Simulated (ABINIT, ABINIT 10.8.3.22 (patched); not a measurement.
# A GW run on BeTe (F-43m) in ABINIT, with inputs changed

What do changed inputs do to GW on BeTe (F-43m)?

Method: PBE and many-body steps on it, plane waves, in ABINIT 10.8.3.22 (patched build).

The database entry behind the starting cell differs from later determinations by our own check (an axis about 1.5 % short against later determinations), so it need not match the best structure at ambient conditions.

## (1) Set-up

The structure is cubic, space group F-43m (No. 216). The conventional cell has a = 5.540 Å, b = 5.540 Å, c = 5.540 Å, α = 90.00°, β = 90.00°, γ = 90.00°. Nearest to Be lie 4 Te at 2.40 Å. Nearest to Te lie 4 Be at 2.40 Å. Farther neighbours and most contacts between anions are not listed.

Coordinates:

```cif
data_structure
_symmetry_space_group_name_H-M 'F-43m'
_symmetry_Int_Tables_number 216
_cell_length_a 5.5400
_cell_length_b 5.5400
_cell_length_c 5.5400
_cell_angle_alpha 90.000
_cell_angle_beta 90.000
_cell_angle_gamma 90.000
_cell_volume 170.03
loop_
_atom_site_label
_atom_site_type_symbol
_atom_site_symmetry_multiplicity
_atom_site_Wyckoff_symbol
_atom_site_fract_x
_atom_site_fract_y
_atom_site_fract_z
_atom_site_occupancy
Be1 Be 4 a 0.00000 0.00000 0.00000 1
Te1 Te 4 d 0.25000 0.25000 0.75000 1
```

The cell and positions come from the Crystallography Open Database and are kept as given unless a step says otherwise. Spin-orbit coupling is left out unless a step names it.

## (2) Screening, 4×4×4 mesh, 24 bands, screening to 87.1 eV

This step: ABINIT 10.8.3.22 (patched build); RPA screening on PBE, plane waves, norm-conserving pseudopotentials.

The RPA dielectric matrix is built and inverted for each q.

The input, run.abi:

```
acell 3*1.0 Angstrom
rprim 
  0.000000000000 2.770000000000 2.770000000000
  2.770000000000 0.000000000000 2.770000000000
  2.770000000000 2.770000000000 -0.000000000000
ntypat 2
znucl 4 52
natom 2
typat 1 2
xred 
  0.000000000000 0.000000000000 0.000000000000
  0.250000000000 0.250000000000 0.250000000000
pp_dirpath "pseudos"
pseudos "Be.upf, Te.upf"
ecut 38
ngkpt 4 4 4
nshiftk 1
shiftk 0 0 0
kptopt 1
chksymbreak 0
istwfk *1
occopt 1
irdwfk 1
optdriver 3
nband 24
ecuteps 3.2
inclvkb 2
awtr 1
symchi 1
indata_prefix "in"
outdata_prefix "out"
tmpdata_prefix "tmp"
```

The run is started by

```bash
$ abinit run.abi > log
```

The log of the run:

```text
.Version 10.8.3.22 of ABINIT. v10.8.2 released Aug 2026.

 Symmetries : space group F-4 3 m (#216); Bravais cF (face-center cubic)
[... echo of the input left out ...]
== DATASET  1 ==================================================================
-   mpi_nproc: 1, omp_nthreads: -1 (-1 if OMP is not activated)

--- !DatasetInfo
iteration_state: {dtset: 1, }
dimensions: {natom: 2, nkpt: 8, mband: 24, nsppol: 1, nspinor: 1, nspden: 1, mpw: 3250, }
cutoff_energies: {ecut:  38.0, pawecutdg:  -1.0, }
electrons: {nelect:   2.00000000E+01, charge:   0.00000000E+00, occopt:   1.00000000E+00, tsmear:   1.00000000E-02, }

 SCREENING: Calculation of the susceptibility and dielectric matrices

 Based on a program developped by R.W. Godby, V. Olevano, G. Onida, and L. Reining.
 Incorporated in ABINIT by V. Olevano, G.-M. Rignanese, and M. Torrent.
.Using double precision arithmetic ; gwpc =  8

[... cell and pseudopotentials left out ...]
--------------------------------------------------------------------------------

 ==== K-mesh for the wavefunctions ====
 Number of points in the irreducible wedge :     8
[... list of points left out ...]
 Together with 24 symmetry operations and time-reversal symmetry
 yields    64 points in the full Brillouin Zone.

 ==== Q-mesh for the screening function ====
 Number of points in the irreducible wedge :     8
[... list of points left out ...]
 Together with 24 symmetry operations and time-reversal symmetry
 yields    64 points in the full Brillouin Zone.

 setmesh: FFT mesh size selected  =    27x   27x   27
          total number of points  =        19683

 vcoul_init : cutoff-mode = AUXILIARY_FUNCTION
 q-points for optical limit:   1
     1)      0.000010    0.000020    0.000030

- screening: taking advantage of time-reversal symmetry
- Maximum band index for partially occupied states nbvw = 10
- Remaining bands to be divided among processors   nbcw = 14
- Number of bands treated by each node ~14

 Number of electrons calculated from density =   20.0000; Expected =   20.0000
 average of density, n =  0.069721
 r_s =    1.5072
 omega_plasma =   25.4705 [eV]

 calculating chi0 at frequencies [eV] :
  1    0.000000E+00    0.000000E+00
  2    0.000000E+00    2.547051E+01

--------------------------------------------------------------------------------
  q-point number  1        q = ( 0.000000, 0.000000, 0.000000) [r.l.u.]
--------------------------------------------------------------------------------
[... chi0 elements left out ...]
 For q-point:  0.000010 0.000020 0.000030
  dielectric constant =   9.0788
  dielectric constant without local fields =  10.3533

  Average fulfillment of the sum rule on Im[epsilon] for q-point    1 :     23.95  [%]
[... wings left out ...]
  q-point number  2        q = ( 0.250000, 0.000000, 0.000000) [r.l.u.]
--------------------------------------------------------------------------------
[... chi0 elements left out ...]
  Average fulfillment of the sum rule on Im[epsilon] for q-point    2 :     44.94  [%]

 [... 6 further q-points ...]
```

Run time: 8.6 s. Hardware: 1 MPI rank of Arm Neoverse V1, shared host; peak memory 0.2 GiB.

This step gave:

- ε∞ with local fields, on this mesh, along the program's q direction: 9.079
- the same without local fields: 10.35
- plasma frequency: 25.47 eV
- plane waves in the screening matrix: 65

Local fields lower ε∞ by 12 %. On a Γ-centred mesh this coarse the value itself is usually too large, while a short band sum pulls it down.

## (3) Base

The self-energy is evaluated for the states that the input lists, and the levels follow from it, in one-shot runs by the linearised quasiparticle equation.

This step: G0W0 on PBE, plane waves, norm-conserving pseudopotentials.

Changes to run.abi since step 2:

```diff
@@ -23,8 +23,17 @@
 irdwfk 1
-optdriver 3
+optdriver 4
 nband 24
+gwcalctyp 0
+ecutsigx 38
+symsigma 1
+nkptgw 2
+kptgw 
+  0.0000000000 0.0000000000 0.0000000000
+  0.5000000000 0.5000000000 0.0000000000
+bdgw 
+  8 13
+  9 12
 ecuteps 3.2
-inclvkb 2
-awtr 1
-symchi 1
+irdscr 1
+ppmodel 1
 indata_prefix "in"
```

The run is started by

```bash
$ abinit run.abi > log
```

The log of the run:

```text
.Version 10.8.3.22 of ABINIT. v10.8.2 released Aug 2026.

 Symmetries : space group F-4 3 m (#216); Bravais cF (face-center cubic)
[... echo of the input left out ...]
== DATASET  1 ==================================================================
-   mpi_nproc: 1, omp_nthreads: -1 (-1 if OMP is not activated)

--- !DatasetInfo
iteration_state: {dtset: 1, }
dimensions: {natom: 2, nkpt: 8, mband: 24, nsppol: 1, nspinor: 1, nspden: 1, mpw: 3250, }
cutoff_energies: {ecut:  38.0, pawecutdg:  -1.0, }
electrons: {nelect:   2.00000000E+01, charge:   0.00000000E+00, occopt:   1.00000000E+00, tsmear:   1.00000000E-02, }

 SIGMA: Calculation of the GW corrections

 Based on a program developped by R.W. Godby, V. Olevano, G. Onida, and L. Reining.
 Incorporated in ABINIT by V. Olevano, G.-M. Rignanese, and M. Torrent.
.Using double precision arithmetic ; gwpc =  8

[... cell and pseudopotentials left out ...]
--------------------------------------------------------------------------------

 ==== K-mesh for the wavefunctions ====
 Number of points in the irreducible wedge :     8
[... list of points left out ...]
 Together with 24 symmetry operations and time-reversal symmetry
 yields    64 points in the full Brillouin Zone.

 ==== Q-mesh for screening function ====
 Number of points in the irreducible wedge :     8
[... list of points left out ...]
 Together with 24 symmetry operations and time-reversal symmetry
 yields    64 points in the full Brillouin Zone.

 vcoul_init : cutoff-mode = AUXILIARY_FUNCTION
 q-points for optical limit:   1
     1)      0.000010    0.000020    0.000030
 setmesh: FFT mesh size selected  =    45x   45x   45
          total number of points  =        91125

 Number of electrons calculated from density =   20.0000; Expected =   20.0000
 average of density, n =  0.069721
 r_s =    1.5072
 omega_plasma =   25.4705 [eV]

 === KS Band Gaps ===
  >>>> For spin  1
   Minimum direct gap =   3.6059 [eV], located at k-point      :   0.0000  0.0000  0.0000
   Fundamental gap    =   1.8642 [eV], Top of valence bands at :   0.0000  0.0000  0.0000
                                       Bottom of conduction at :   0.5000  0.5000  0.0000
 SIGMA fundamental parameters:
 PLASMON POLE MODEL  1
 number of plane-waves for SigmaX                 3143
 number of plane-waves for SigmaC and W             65
 number of plane-waves for wavefunctions          3143
 number of bands                                    24
 number of independent spin polarizations            1
 number of spinorial components                      1
 number of k-points in IBZ                           8
 number of q-points in IBZ                           8
 number of symmetry operations                      24
 number of k-points in BZ                           64
 number of q-points in BZ                           64
 number of frequencies for dSigma/dE                 9
 frequency step for dSigma/dE [eV]                0.25
 number of omega for Sigma on real axis              0
 max omega for Sigma on real axis  [eV]           0.00
 zcut for avoiding poles [eV]                     0.10

 EPSILON^-1 parameters (SCR file):
 dimension of the eps^-1 matrix on file             65
 dimension of the eps^-1 matrix used                65
 number of plane-waves for wavefunctions          3143
 number of bands                                    24
 number of q-points in IBZ                           8
 number of frequencies                               2
 number of real frequencies                          1
 number of imag frequencies                          1

 matrix elements of self-energy operator (all in [eV])

 Perturbative Calculation

--- !SelfEnergy_ee
iteration_state: {dtset: 1, }
kpoint     : [   0.000,    0.000,    0.000, ]
spin       : 1
KS_gap     :    3.606
QP_gap     :    5.235
Delta_QP_KS:    1.629
data: !SigmaeeData |
     Band     E0 <VxcDFT>   SigX SigC(E0)      Z dSigC/dE  Sig(E)    E-E0       E
        8   4.660 -12.670 -15.430   2.205   0.812  -0.231 -13.121  -0.452   4.208
        9   4.660 -12.670 -15.430   2.205   0.812  -0.231 -13.121  -0.452   4.208
       10   4.660 -12.670 -15.430   2.205   0.812  -0.231 -13.121  -0.452   4.208
       11   8.266 -10.436  -5.766  -3.213   0.808  -0.237  -9.258   1.178   9.444
       12   8.266 -10.436  -5.766  -3.213   0.808  -0.237  -9.258   1.178   9.444
       13   8.266 -10.436  -5.766  -3.213   0.808  -0.237  -9.258   1.178   9.444

--- !SelfEnergy_ee
iteration_state: {dtset: 1, }
kpoint     : [   0.500,    0.500,    0.000, ]
spin       : 1
KS_gap     :    4.687
QP_gap     :    6.009
Delta_QP_KS:    1.322
data: !SigmaeeData |
     Band     E0 <VxcDFT>   SigX SigC(E0)      Z dSigC/dE  Sig(E)    E-E0       E
        9   1.837 -11.441 -14.947   2.745   0.792  -0.263 -12.043  -0.602   1.235
       10   1.837 -11.441 -14.947   2.745   0.792  -0.263 -12.043  -0.602   1.235
       11   6.524  -8.978  -4.985  -3.116   0.821  -0.218  -8.258   0.720   7.244
       12   7.282  -9.759  -5.510  -3.107   0.816  -0.226  -8.828   0.931   8.214

== END DATASET(S) ==============================================================
================================================================================

 -outvars: echo values of variables after computation  --------
           etotal      0.0000000000E+00
            nband          24
             nkpt           8
          spgroup         216
 [... the other variables as echoed above ...]

 Calculation completed.
```

Run time: 4.2 s. Hardware: 1 MPI rank; peak memory 0.23 GiB.

Numbers from this step:

```
G0W0 gap on the points computed              : 3.036 eV
starting gap on the mesh                     : 1.864 eV
k of the valence top                         : 0, 0, 0
k of the conduction bottom                   : 0.5, 0.5, 0
Z at the valence top                         : 0.812
Z at the conduction bottom                   : 0.821
least direct G0W0 gap on the computed points : 5.236 eV
```

The gap on the mesh goes from 1.86 eV to 3.04 eV, a correction of +1.17 eV.

## (4) Exchange cutoff

Changes to run.abi since step 3:

```diff
@@ -26,3 +26,3 @@
 gwcalctyp 0
-ecutsigx 38
+ecutsigx 76
 symsigma 1
```

The run is started by

```bash
$ abinit run.abi > log
```

The log of the run:

```text
.Version 10.8.3.22 of ABINIT. v10.8.2 released Aug 2026.

 Symmetries : space group F-4 3 m (#216); Bravais cF (face-center cubic)
[... echo of the input left out ...]
== DATASET  1 ==================================================================
-   mpi_nproc: 1, omp_nthreads: -1 (-1 if OMP is not activated)

--- !DatasetInfo
iteration_state: {dtset: 1, }
dimensions: {natom: 2, nkpt: 8, mband: 24, nsppol: 1, nspinor: 1, nspden: 1, mpw: 3250, }
cutoff_energies: {ecut:  38.0, pawecutdg:  -1.0, }
electrons: {nelect:   2.00000000E+01, charge:   0.00000000E+00, occopt:   1.00000000E+00, tsmear:   1.00000000E-02, }

 SIGMA: Calculation of the GW corrections

 Based on a program developped by R.W. Godby, V. Olevano, G. Onida, and L. Reining.
 Incorporated in ABINIT by V. Olevano, G.-M. Rignanese, and M. Torrent.
.Using double precision arithmetic ; gwpc =  8

[... cell and pseudopotentials left out ...]
--------------------------------------------------------------------------------

 ==== K-mesh for the wavefunctions ====
 Number of points in the irreducible wedge :     8
[... list of points left out ...]
 Together with 24 symmetry operations and time-reversal symmetry
 yields    64 points in the full Brillouin Zone.

 ==== Q-mesh for screening function ====
 Number of points in the irreducible wedge :     8
[... list of points left out ...]
 Together with 24 symmetry operations and time-reversal symmetry
 yields    64 points in the full Brillouin Zone.

 vcoul_init : cutoff-mode = AUXILIARY_FUNCTION
 q-points for optical limit:   1
     1)      0.000010    0.000020    0.000030
 setmesh: FFT mesh size selected  =    50x   50x   50
          total number of points  =       125000

 Number of electrons calculated from density =   20.0000; Expected =   20.0000
[...]
number of omega for Sigma on real axis              0
 max omega for Sigma on real axis  [eV]           0.00
 zcut for avoiding poles [eV]                     0.10

 EPSILON^-1 parameters (SCR file):
 dimension of the eps^-1 matrix on file             65
 dimension of the eps^-1 matrix used                65
 number of plane-waves for wavefunctions          3143
 number of bands                                    24
 number of q-points in IBZ                           8
 number of frequencies                               2
 number of real frequencies                          1
 number of imag frequencies                          1

 matrix elements of self-energy operator (all in [eV])

 Perturbative Calculation

--- !SelfEnergy_ee
iteration_state: {dtset: 1, }
kpoint     : [   0.000,    0.000,    0.000, ]
spin       : 1
KS_gap     :    3.606
QP_gap     :    5.234
Delta_QP_KS:    1.628
data: !SigmaeeData |
     Band     E0 <VxcDFT>   SigX SigC(E0)      Z dSigC/dE  Sig(E)    E-E0       E
        8   4.660 -12.670 -15.431   2.205   0.812  -0.231 -13.121  -0.452   4.208
        9   4.660 -12.670 -15.431   2.205   0.812  -0.231 -13.121  -0.452   4.208
       10   4.660 -12.670 -15.431   2.205   0.812  -0.231 -13.121  -0.452   4.208
[...]
--- !SelfEnergy_ee
iteration_state: {dtset: 1, }
kpoint     : [   0.500,    0.500,    0.000, ]
spin       : 1
KS_gap     :    4.687
QP_gap     :    6.008
Delta_QP_KS:    1.321
data: !SigmaeeData |
     Band     E0 <VxcDFT>   SigX SigC(E0)      Z dSigC/dE  Sig(E)    E-E0       E
[...]
11   6.524  -8.978  -4.987  -3.116   0.821  -0.218  -8.260   0.718   7.243
       12   7.282  -9.759  -5.514  -3.107   0.816  -0.226  -8.831   0.928   8.210

== END DATASET(S) ==============================================================
================================================================================

 -outvars: echo values of variables after computation  --------
           etotal      0.0000000000E+00
            nband          24
             nkpt           8
          spgroup         216
 [... the other variables as echoed above ...]

 Calculation completed.
```

Elapsed: 5.2 s, on 1 MPI rank; peak memory 0.3 GiB.

This step gave:

```yaml
g0w0_gap_on_the_points_computed: 3.035 eV
starting_gap_on_the_mesh: 1.864 eV
k_of_the_valence_top: 0, 0, 0
k_of_the_conduction_bottom: 0.5, 0.5, 0
z_at_the_valence_top: 0.812
z_at_the_conduction_bottom: 0.821
least_direct_g0w0_gap_on_the_computed_points: 5.234 eV
```

## (5) No symmetry in the self-energy

Changes to run.abi since step 4:

```diff
@@ -26,4 +26,4 @@
 gwcalctyp 0
-ecutsigx 76
-symsigma 1
+ecutsigx 38
+symsigma 0
 nkptgw 2
```

The run is started by

```bash
$ abinit run.abi > log
```

The log of the run:

```text
.Version 10.8.3.22 of ABINIT. v10.8.2 released Aug 2026.

 Symmetries : space group F-4 3 m (#216); Bravais cF (face-center cubic)
[... echo of the input left out ...]
== DATASET  1 ==================================================================
-   mpi_nproc: 1, omp_nthreads: -1 (-1 if OMP is not activated)

--- !DatasetInfo
iteration_state: {dtset: 1, }
dimensions: {natom: 2, nkpt: 8, mband: 24, nsppol: 1, nspinor: 1, nspden: 1, mpw: 3250, }
cutoff_energies: {ecut:  38.0, pawecutdg:  -1.0, }
[...]
Band     E0 <VxcDFT>   SigX SigC(E0)      Z dSigC/dE  Sig(E)    E-E0       E
[...]
11   6.524  -8.978  -4.985  -3.116   0.821  -0.218  -8.258   0.720   7.244
       12   7.282  -9.759  -5.510  -3.107   0.816  -0.226  -8.828   0.931   8.214

== END DATASET(S) ==============================================================
================================================================================

 -outvars: echo values of variables after computation  --------
           etotal      0.0000000000E+00
            nband          24
             nkpt           8
          spgroup         216
 [... the other variables as echoed above ...]

 Calculation completed.
```

The job ended after 16 s (1 MPI rank; peak memory 0.23 GiB).

Numbers from this step:

| Item | Value |
| --- | --- |
| G0W0 gap on the points computed | 3.036 eV |
| starting gap on the mesh | 1.864 eV |
| k of the valence top | 0, 0, 0 |
| k of the conduction bottom | 0.5, 0.5, 0 |
| least direct G0W0 gap on the computed points | 5.236 eV |

Against G0W0 in ABINIT (4×4×4 mesh, 24 bands, screening to 87.1 eV, Godby-Needs plasmon pole), the gap moves by +0.000 eV.

(Continued in part 2 of 3.)

[Paths, hosts, dates, memory and timing lines, banners, echoed tables and standing remarks are left out of the program output.]

[Logs are printed without paths, hosts, clocks, repeated set-up lines and the standing remarks that a program may print on its own settings, such as how far it seeks lower states.]

[Runs of the session that timed out or met a known fault of the program may be left out.]

[Hosts, paths, dates, database ids (printed as entryN), source tags and the programs' standing remarks are cut or masked in the printed files.]

[G0W0 gaps are taken among the corrected bands and points alone; a level outside them can change the order at an edge.]

[Where the unnamed code stands beside ABINIT at settings called matched, ABINIT's density can come from a denser mesh and the files from another edition; pairs whose starting gaps differed by over 0.03 eV were left out, so agreement reads better than it is.]
